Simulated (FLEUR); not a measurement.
# Collinear magnetic orders of TbHg with FLEUR

Aim: find out whether TbHg carries moments, and which collinear order costs least.

Method: PBE with U = 6.7 eV, J = 0.7 eV on Tb f; all-electron FLAPW, Dirac cores, scalar-relativistic bands, in FLEUR MaX-R8.1.

Report form: the programs' logs are mostly left out.

### Step 1. Set-up

It takes space group Pm-3m (No. 221, cubic). The conventional cell has a = 3.678 Å, b = 3.678 Å, c = 3.678 Å, α = 90.00°, β = 90.00°, γ = 90.00°. Tb has 8 Hg at 3.19 Å nearest. Hg has 8 Tb at 3.19 Å nearest. Farther neighbours are not listed.

### Step 2. Run 1 (ferro +)

The parallel start is the test of whether parallel moments hold. A Hubbard U acts on the open shell, since semilocal functionals spread its electrons too much.

The file n_mmp_mat seeds the f occupations with whole cubic orbitals by Hund's first rule, so that the U acts from the first pass. inpgen writes inp.xml from crystal.txt; cutoffs, mixing, functional, smearing and local orbitals are then set in the file. The k list default-1 (kpts.xml, not shown) is a Γ-centred 6×6×6 mesh; where the ranks do not divide the number of points, some are split in two of half the weight.

Input file inp.xml:

```
<?xml version="1.0" encoding="UTF-8" standalone="no"?>
<fleurInput fleurInputVersion="0.39">
   <comment>
      TbHg
   </comment>
   <calculationSetup>
      <cutoffs Kmax="3.6" Gmax="10.8" GmaxXC="10.8" numbands="0"/>
      <scfLoop itmax="130" minDistance="0.0001" maxIterBroyd="15" imix="Anderson" alpha="0.05" precondParam="0.0" spinf="2.0" sdNocoIR="T"/>
      <coreElectrons ctail="T" frcor="F" kcrel="0" coretail_lmax="0"/>
      <xcFunctional name="pbe" relativisticCorrections="F"/>
      <magnetism jspins="2"/>
      <soc l_soc="F" theta="0.0" phi="0.0" spav="F"/>
      <expertModes spex="0" secvar="F"/>
      <geometryOptimization l_f="F" forcealpha="1.0" forcemix="BFGS" epsdisp="0.00001" epsforce="0.00001"/>
      <ldaU l_linMix="F" mixParam="0.05" spinf="1.0"/>
   </calculationSetup>
   <cell>
      <bzIntegration valenceElectrons="37.0" mode="hist" fermiSmearingEnergy="0.00183747">
         <kPointListSelection listName="default-1"/>
         <xi:include xmlns:xi="http://www.w3.org/2001/XInclude" href="kpts.xml"> </xi:include>
      </bzIntegration>
      <xi:include xmlns:xi="http://www.w3.org/2001/XInclude" href="sym.xml"> </xi:include>
      <bulkLattice scale="1.0">
         <bravaisMatrix>
            <row-1>    6.9504126862787992     0.0000000000000000     0.0000000000000000</row-1>
            <row-2>    0.0000000000000000     6.9504126862787992     0.0000000000000000</row-2>
            <row-3>    0.0000000000000000     0.0000000000000000     6.9504126862787992</row-3>
         </bravaisMatrix>
      </bulkLattice>
   </cell>
   <atomSpecies>
      <species name="Terbium (T6.001" element="Tb" atomicNumber="65">
         <mtSphere radius="2.8" gridPoints="925" logIncrement="0.014"/>
         <atomicCutoffs lmax="10" lnonsphr="8"/>
         <electronConfig flipSpins="F">
            <coreConfig>(1s1/2) (2s1/2) (2p1/2) (2p3/2) (3s1/2) (3p1/2) (3p3/2) (4s1/2) (3d3/2) (3d5/2) (4p1/2) (4p3/2) (4d3/2) (4d5/2)</coreConfig>
            <valenceConfig>(5s1/2) (5p1/2) (5p3/2) (6s1/2) (4f5/2) (4f7/2)</valenceConfig>
            <stateOccupation state="(4f5/2)" spinUp="3.0" spinDown="0.8571428571429"/>
            <stateOccupation state="(4f7/2)" spinUp="4.0" spinDown="1.1428571428571"/>
         </electronConfig>
         <energyParameters s="6" p="6" d="5" f="4"/>
         <ldaU l="3" U="6.7" J="0.7" l_amf="F"/>
         <lo type="SCLO" l="0" n="5" eDeriv="0"/>
         <lo type="SCLO" l="1" n="5" eDeriv="0"/>
      </species>
      <species name="Mercury (Hg)" element="Hg" atomicNumber="80">
         <mtSphere radius="2.8" gridPoints="925" logIncrement="0.015"/>
         <atomicCutoffs lmax="10" lnonsphr="8"/>
         <electronConfig flipSpins="F">
            <coreConfig>(1s1/2) (2s1/2) (2p1/2) (2p3/2) (3s1/2) (3p1/2) (3p3/2) (4s1/2) (3d3/2) (3d5/2) (4p1/2) (4p3/2) (5s1/2) (4d3/2) (4d5/2) (4f5/2) (4f7/2)</coreConfig>
            <valenceConfig>(5p1/2) (5p3/2) (6s1/2) (5d3/2) (5d5/2)</valenceConfig>
         </electronConfig>
         <energyParameters s="6" p="6" d="5" f="5"/>
         <lo type="SCLO" l="1" n="5" eDeriv="0"/>
      </species>
   </atomSpecies>
   <atomGroups>
      <atomGroup species="Terbium (T6.001">
         <relPos label="                   1">1.000/2.000 1.000/2.000 1.000/2.000</relPos>
         <force calculate="T" relaxXYZ="TTT"/>
      </atomGroup>
      <atomGroup species="Mercury (Hg)">
         <relPos label="                   2">.0000000000 .0000000000 .0000000000</relPos>
         <force calculate="T" relaxXYZ="TTT"/>
      </atomGroup>
   </atomGroups>
   <output dos="F" band="F" slice="F">
      <bandDOS minEnergy="-.5*Htr" maxEnergy="0.5*Htr" sigma="0.015" storeEVData="T"/>
      <plotting iplot="0" polar="F">
         <plot TwoD="T" vec1="  1.0  0.0  0.0" vec2="  0.0  1.0  0.0" vec3="  0.0  0.0  1.0" zero="  0.0  0.0  0.0" file="plot"/>
      </plotting>
      <moessbauerParams electricFieldGradient="F" isomerShift="F" coreHyperfine="F" valenceHyperfine="F"/>
   </output>
</fleurInput>
```

Input file crystal.txt:

```
TbHg
&input film=F cartesian=F /
3.67800000000  0.00000000000  0.00000000000
0.00000000000  3.67800000000  0.00000000000
0.00000000000  0.00000000000  3.67800000000
1.8897261246
1.0 1.0 1.0

2
65 0.50000000000  0.50000000000  0.50000000000 : 6.001
80 0.00000000000  0.00000000000  0.00000000000

&kpt div1=6 div2=6 div3=6 gamma=T /
```

On the command line:

```bash
> OMP_NUM_THREADS=1 inpgen -f crystal.txt > inpgen.log  # inp.xml is then edited as shown
> OMP_NUM_THREADS=1 mpirun -n 4 fleur_MPI > fleur.log
```

Elapsed: 16 s, on 4 MPI ranks of Arm Neoverse V2, shared host; peak memory 0.24 GiB; 65 s of CPU time.

Read from the output:

```
free energy                                                       : -853917.7351 eV
program's band gap on this mesh (in a metal only a level spacing) : 0.002974 eV
magnetization                                                     : 6.638 μB
final state                                                       : ferromagnetic
largest moment                                                    : 6.327 μB
```

After 25 cycles the largest moment stands at 6.33 μB.

### Step 3. Run 2 (antiferro q=(0,0,1/2) +-)

An opposed order shows whether neighbours prefer unlike signs.

The cell is doubled to 4 atoms to hold this order. The mesh is halved along the doubled vector, so that both cells sample the same points. The k list default-1 (kpts.xml, not shown) is a Γ-centred 6×6×3 mesh.

inp.xml, as its differences from that of step 2:

```diff
@@ -17,3 +17,3 @@
    <cell>
-      <bzIntegration valenceElectrons="37.0" mode="hist" fermiSmearingEnergy="0.00183747">
+      <bzIntegration valenceElectrons="74.0" mode="hist" fermiSmearingEnergy="0.00183747">
          <kPointListSelection listName="default-1"/>
@@ -26,3 +26,3 @@
             <row-2>    0.0000000000000000     6.9504126862787992     0.0000000000000000</row-2>
-            <row-3>    0.0000000000000000     0.0000000000000000     6.9504126862787992</row-3>
+            <row-3>    0.0000000000000000     0.0000000000000000    13.9008253725575983</row-3>
          </bravaisMatrix>
@@ -39,2 +39,16 @@
             <stateOccupation state="(4f7/2)" spinUp="4.0" spinDown="1.1428571428571"/>
+         </electronConfig>
+         <energyParameters s="6" p="6" d="5" f="4"/>
+         <ldaU l="3" U="6.7" J="0.7" l_amf="F"/>
+         <lo type="SCLO" l="0" n="5" eDeriv="0"/>
+         <lo type="SCLO" l="1" n="5" eDeriv="0"/>
+      </species>
+      <species name="Terbium (T-6.001" element="Tb" atomicNumber="65">
+         <mtSphere radius="2.8" gridPoints="925" logIncrement="0.014"/>
+         <atomicCutoffs lmax="10" lnonsphr="8"/>
+         <electronConfig flipSpins="F">
+            <coreConfig>(1s1/2) (2s1/2) (2p1/2) (2p3/2) (3s1/2) (3p1/2) (3p3/2) (4s1/2) (3d3/2) (3d5/2) (4p1/2) (4p3/2) (4d3/2) (4d5/2)</coreConfig>
+            <valenceConfig>(5s1/2) (5p1/2) (5p3/2) (6s1/2) (4f5/2) (4f7/2)</valenceConfig>
+            <stateOccupation state="(4f5/2)" spinUp="0.8571428571429" spinDown="3.0"/>
+            <stateOccupation state="(4f7/2)" spinUp="1.1428571428571" spinDown="4.0"/>
          </electronConfig>
@@ -58,3 +72,7 @@
       <atomGroup species="Terbium (T6.001">
-         <relPos label="                   1">1.000/2.000 1.000/2.000 1.000/2.000</relPos>
+         <relPos label="                   1">1.000/2.000 1.000/2.000 .0000000000</relPos>
+         <force calculate="T" relaxXYZ="TTT"/>
+      </atomGroup>
+      <atomGroup species="Terbium (T-6.001">
+         <relPos label="                   2">1.000/2.000 1.000/2.000 1.000/2.000</relPos>
          <force calculate="T" relaxXYZ="TTT"/>
@@ -62,3 +80,4 @@
       <atomGroup species="Mercury (Hg)">
-         <relPos label="                   2">.0000000000 .0000000000 .0000000000</relPos>
+         <relPos label="                   3">.0000000000 .0000000000 -1.000/4.000</relPos>
+         <relPos label="                   4">.0000000000 .0000000000 1.000/4.000</relPos>
          <force calculate="T" relaxXYZ="TTT"/>
```

Input file crystal.txt:

```
TbHg
&input film=F cartesian=F /
3.67800000000  0.00000000000  0.00000000000
0.00000000000  3.67800000000  0.00000000000
0.00000000000  0.00000000000  7.35600000000
1.8897261246
1.0 1.0 1.0

4
65 0.50000000000  0.50000000000  0.25000000000 : 6.001
65 0.50000000000  0.50000000000  0.75000000000 : -6.001
80 0.00000000000  0.00000000000  0.00000000000
80 0.00000000000  0.00000000000  0.50000000000

&kpt div1=6 div2=6 div3=3 gamma=T /
```

It took 44 s on 4 MPI ranks; peak memory 0.35 GiB.

Spin moment in the muffin-tin sphere by atom:

```
atom  spin moment in the muffin-tin sphere (μB)
 Tb1                                       6.28
 Tb2                                      -6.28
 Hg3                                       0.00
 Hg4                                       0.00
```

Read from the output:

```yaml
free_energy: -1707835.4103 eV
program_s_band_gap_on_this_mesh_in_a_metal_only_a_level_spacing: 1.96e-8 eV
magnetization: 0 μB
final_state: antiferromagnetic
```

It lies 29.9 meV a seeded atom over the first start, and its largest moment is 6.28 μB against 6.33 μB.

### Step 4. Start 3: antiferro q=(0,1/2,1/2) +-

The cell is doubled to 4 atoms to hold this order. The mesh is halved along the doubled vector, so that both cells sample the same points. The k list default-1 (kpts.xml, not shown) is a Γ-centred 6×3×6 mesh.

inp.xml, as its differences from that of step 3:

```diff
@@ -25,4 +25,4 @@
             <row-1>    6.9504126862787992     0.0000000000000000     0.0000000000000000</row-1>
-            <row-2>    0.0000000000000000     6.9504126862787992     0.0000000000000000</row-2>
-            <row-3>    0.0000000000000000     0.0000000000000000    13.9008253725575983</row-3>
+            <row-2>    0.0000000000000000    13.9008253725575983     0.0000000000000000</row-2>
+            <row-3>    0.0000000000000000     6.9504126862787992     6.9504126862787992</row-3>
          </bravaisMatrix>
@@ -72,3 +72,3 @@
       <atomGroup species="Terbium (T6.001">
-         <relPos label="                   1">1.000/2.000 1.000/2.000 .0000000000</relPos>
+         <relPos label="                   1">1.000/2.000 .0000000000 1.000/2.000</relPos>
          <force calculate="T" relaxXYZ="TTT"/>
@@ -80,4 +80,4 @@
       <atomGroup species="Mercury (Hg)">
-         <relPos label="                   3">.0000000000 .0000000000 -1.000/4.000</relPos>
-         <relPos label="                   4">.0000000000 .0000000000 1.000/4.000</relPos>
+         <relPos label="                   3">.0000000000 .0000000000 .0000000000</relPos>
+         <relPos label="                   4">.0000000000 1.000/2.000 .0000000000</relPos>
          <force calculate="T" relaxXYZ="TTT"/>
```

Input file crystal.txt:

```
TbHg
&input film=F cartesian=F /
3.67800000000  0.00000000000  0.00000000000
0.00000000000  7.35600000000  0.00000000000
0.00000000000  3.67800000000  3.67800000000
1.8897261246
1.0 1.0 1.0

4
65 0.50000000000  0.00000000000  0.50000000000 : 6.001
65 0.50000000000  0.50000000000  0.50000000000 : -6.001
80 0.00000000000  0.00000000000  0.00000000000
80 0.00000000000  0.50000000000  0.00000000000

&kpt div1=6 div2=3 div3=6 gamma=T /
```

Wall time 72 s (4 MPI ranks); peak memory 0.37 GiB; 4.8 min of CPU time.

Spin moment in the muffin-tin sphere by atom:

```
atom  spin moment in the muffin-tin sphere (μB)
 Tb1                                       6.23
 Tb2                                      -6.23
 Hg3                                       0.00
 Hg4                                       0.00
```

Numbers from this step:

| Property | Result |
| --- | --- |
| free energy | -1707835.3410 eV |
| program's band gap on this mesh (in a metal only a level spacing) | 0.01564 eV |
| magnetization | 0 μB |
| final state | antiferromagnetic |

It lies 64.6 meV a seeded atom over the first start, and its largest moment is 6.23 μB against 6.33 μB.

### Step 5. Another try

A slip in the input shows what the program catches and what it lets pass.

inp.xml, as its differences from that of step 2:

```diff
@@ -7,6 +7,6 @@
       <cutoffs Kmax="3.6" Gmax="10.8" GmaxXC="10.8" numbands="0"/>
-      <scfLoop itmax="130" minDistance="0.0001" maxIterBroyd="15" imix="Anderson" alpha="0.05" precondParam="0.0" spinf="2.0" sdNocoIR="T"/>
+      <scfLoop itmax="75" minDistance="0.0001" maxIterBroyd="15" imix="Anderson" alpha="0.05" precondParam="0.0" spinf="2.0" sdNocoIR="T"/>
       <coreElectrons ctail="T" frcor="F" kcrel="0" coretail_lmax="0"/>
       <xcFunctional name="pbe" relativisticCorrections="F"/>
-      <magnetism jspins="2"/>
+      <magnetism jspins="2" l_ss="T"/>
       <soc l_soc="F" theta="0.0" phi="0.0" spav="F"/>
```

crystal.txt is that of step 2.

Run time: 2.5 s. Hardware: 4 MPI ranks; peak memory 0.11 GiB.

The program refused the input before any cycle.

The program's message: “l_noco=F and l_ss=T is meaningless.”

The fault in the input: a spiral without non-collinear spins.

A spiral needs l_noco beside l_ss.

### Step 6. Energies of the orders

Free energies are divided by the number of seeded atoms, so that cells of unlike size compare. Wavevectors q in the names are fractions of the primitive cell's reciprocal vectors.

Orders:

```
                     start        final state  typed order kept  energy over the lowest (meV a seeded atom)  largest sphere moment (μB)  net moment (μB a primitive cell)  mesh matched  CPU time (s)
                   ferro +      ferromagnetic               yes                                           0                       6.327                             6.638           yes         64.73
  antiferro q=(0,0,1/2) +-  antiferromagnetic               yes                                       29.95                       6.276                                 0           yes         177.6
antiferro q=(0,1/2,1/2) +-  antiferromagnetic               yes                                       64.64                       6.232                                 0           yes         287.2
```

### Step 7. Spin–orbit coupling, moments along [001]

Spin–orbit coupling ties the spins to the lattice and lets orbital moments form.

A new self-consistent run of the start ferro +, with the moments along z. Here n_mmp_mat seeds f states of whole m by Hund's three rules. The k list default-1 (kpts.xml, not shown) is a Γ-centred 6×6×6 mesh.

inp.xml, as its differences from that of step 2:

```diff
@@ -6,3 +6,3 @@
    <calculationSetup>
-      <cutoffs Kmax="3.6" Gmax="10.8" GmaxXC="10.8" numbands="0"/>
+      <cutoffs Kmax="3.6" Gmax="10.8" GmaxXC="10.8" numbands="77"/>
       <scfLoop itmax="130" minDistance="0.0001" maxIterBroyd="15" imix="Anderson" alpha="0.05" precondParam="0.0" spinf="2.0" sdNocoIR="T"/>
@@ -11,3 +11,3 @@
       <magnetism jspins="2"/>
-      <soc l_soc="F" theta="0.0" phi="0.0" spav="F"/>
+      <soc l_soc="T" theta="0.0" phi="0.0" spav="F"/>
       <expertModes spex="0" secvar="F"/>
```

crystal.txt, as its differences from that of step 2:

```diff
@@ -12,2 +12,3 @@
 
+&soc 0.0000000 0.0000000 /
 &kpt div1=6 div2=6 div3=6 gamma=T /
```

The job ended after 79 s (4 MPI ranks; peak memory 0.34 GiB; 5.3 min of CPU time).

Read from the output:

| Property | Result |
| --- | --- |
| free energy | -853918.7014 eV |
| program's band gap on this mesh (in a metal only a level spacing) | 0.03153 eV |
| magnetization | 6.496 μB |
| final state | ferromagnetic |
| largest moment | 6.251 μB |
| orbital moment along the spin | 2.964 μB |

Orbital moment in the sphere, along the spin axis by atom:

```
atom  orbital moment in the sphere, along the spin axis (μB)
 Tb1                                                    2.96
 Hg2                                                    0.00
```

### Step 8. Summary of results

```
lowest state found                                                          : ferromagnetic (typed ferro +)
largest site spin moment                                                    : 6.33 μB
next finished state                                                         : antiferromagnetic, 29.9 meV a seeded atom higher
orbital moment on the atom of largest spin, along its spin (spin–orbit run) : 2.96 μB
spin plus orbital moment                                                    : Tb 9.21 μB
```

**Reading.** The lowest state found is ferromagnetic, reached from the start ferro +, with moments up to 6.33 μB. The next finished state costs 30 meV a seeded atom. The orbital moment is parallel to the spin, as Hund's third rule has it for a shell over half filled. The f shell was seeded by Hund's rules, so the run need not end in the lowest state; crystal-field states that mix several m can carry less. Only 3 starts were tried; other patterns of signs, canted and longer-period orders were not. Open f shells have many stationary orbital fillings, so the state need not be the lowest, and spin-only moments miss the orbital part. Under a U the differences between the orders can hold more than exchange, though the occupations look alike.

[Logs and program files are shortened in this print: banners, set-up blocks, solver, clock and traceback lines can be left out without a mark of their own.]

[Logs are printed without paths, hosts, clocks, repeated set-up lines and the standing remarks that a program may print on its own settings, such as how far it seeks lower states.]

[Hosts, paths, dates, database ids (printed as entryN), source tags and the programs' standing remarks are cut or masked in the printed files.]

[Where a cell is said to come from a database of computed structures, the database is the Materials Project.]
